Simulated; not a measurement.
**FeCo (Wairauite): parallel and opposed starts**

Does FeCo (Wairauite) prefer parallel or opposed moments?

Method: PBEsol; plane-wave spin-polarised DFT, collinear, default PAW files, self-consistent single point.

### 1. Set-up

Symmetry: Pm-3m, No. 221, cubic system. Conventional cell: a = 2.857 Å, b = 2.857 Å, c = 2.857 Å, α = 90.00°, β = 90.00°, γ = 90.00°. Nearest to Fe lie 8 Co at 2.47 Å. Nearest to Co lie 8 Fe at 2.47 Å. Farther neighbours are not listed.

As a file:

```cif
data_structure
_symmetry_space_group_name_H-M 'P 1'
_symmetry_Int_Tables_number 1
_cell_length_a 2.8570
_cell_length_b 2.8570
_cell_length_c 2.8570
_cell_angle_alpha 90.000
_cell_angle_beta 90.000
_cell_angle_gamma 90.000
_cell_volume 23.32
loop_
_atom_site_label
_atom_site_type_symbol
_atom_site_fract_x
_atom_site_fract_y
_atom_site_fract_z
_atom_site_occupancy
Fe1 Fe 0.50000 0.50000 0.50000 1
Co2 Co 0.00000 0.00000 0.00000 1
```

### 2. Order 1, typed as ferro ++

A self-consistent run from these starting moments shows which magnetic state they lead to.

All moments start parallel, the simplest order.

input.yaml reads:

```yaml
crystal:
  lattice:
    - [2.857, 0.0, 0.0]
    - [0.0, 2.857, 0.0]
    - [0.0, 0.0, 2.857]
  atoms:
    - { symbol: Fe, position: [0.5, 0.5, 0.5], spin: 2.8 }
    - { symbol: Co, position: [0.0, 0.0, 0.0], spin: 2.0 }
magnetization:
  spin_polarized: true
kpoints:
  mp_grid: { grid: [16, 16, 16] }
hamiltonian:
  xc: pbesol
scf:
  occupations: { method: fermi_dirac, width: 0.1 }
checkpoint:
  write: ground.run
  compress: false
  write_wavefunctions: false
  write_every: 100000
```

Run with:

```
dft run input.yaml --threads 2 --pin off --max-ram 5120MiB --backend cpu --events-out ev --progress --plain --runs-dir out
```

Then come: order 2, typed as antiferro q=(0,1/2,1/2) +−+−; run 3 (antiferro q=(0,0,1/2) +−+−); order 4, typed as ferri +−; start 5: antiferro q=(1/2,1/2,1/2) +−+−; energies of the orders; check by the couplings. Settings of the main run: cutoff 420 eV, 16×16×16 k-mesh, Fermi-Dirac occupations, smearing width 0.1 eV.

**Question.** What will these runs give for the largest site moment in that state, net moment a cell in that state and next state?

The site moments add up to 4.61 μB, near the cell's 4.52 μB; the space between the atoms is polarised against them. Of the runs that finished, the ferromagnetic state from the start «ferro ++» lies lowest, with moments up to 2.79 μB, 216 meV a magnetic atom below the next, an antiferromagnetic state. 2 of 5 starts lost or turned typed moments, so their energies belong to the state reached, not the one typed.

| Property | Result |
| --- | --- |
| lowest state found | ferromagnetic (started as ferro ++) |
| largest site moment in that state | 2.79 μB |
| net moment a cell in that state | 4.52 μB |
| next state | antiferromagnetic, 216 meV a magnetic atom higher |

The couplings rank the orders as the self-consistent runs do; the largest miss is 49.8 meV, on an order at 225 meV.

Measured cost of this study's runs, whether or not they are used above (PBEsol, spin-polarised, FeCo, cutoff 420 eV), all on 2 threads of Arm Neoverse V1, shared host:

| run | atoms | k-mesh | runs | wall time |
| --- | --- | --- | --- | --- |
| SCF | 2 | 16×16×16 | 2 | 8.3 to 8.9 s each |
| SCF | 4 | 16×8×16 | 1 | 100 s |
| SCF | 4 | 16×16×8 | 1 | 55 s |
| SCF | 4 | 8×16×16 | 1 | 86 s |
| SCF, exchange couplings and bands, from a saved state | 2 | 16×16×16 | 1 | 30 min |

Each time is that of one step. Some steps read the files of earlier runs, which need not all be listed here.

[Logs and program files are shortened in this print: banners, set-up blocks, solver, clock and traceback lines can be left out without a mark of their own.]

[Logs are printed without paths, hosts, clocks, repeated set-up lines and the standing remarks that a program may print on its own settings, such as how far it seeks lower states.]

[Hosts, paths, dates, database ids (printed as entryN), source tags and the programs' standing remarks are cut or masked in the printed files.]

[Where a cell is said to come from a database of computed structures, the database is the Materials Project.]
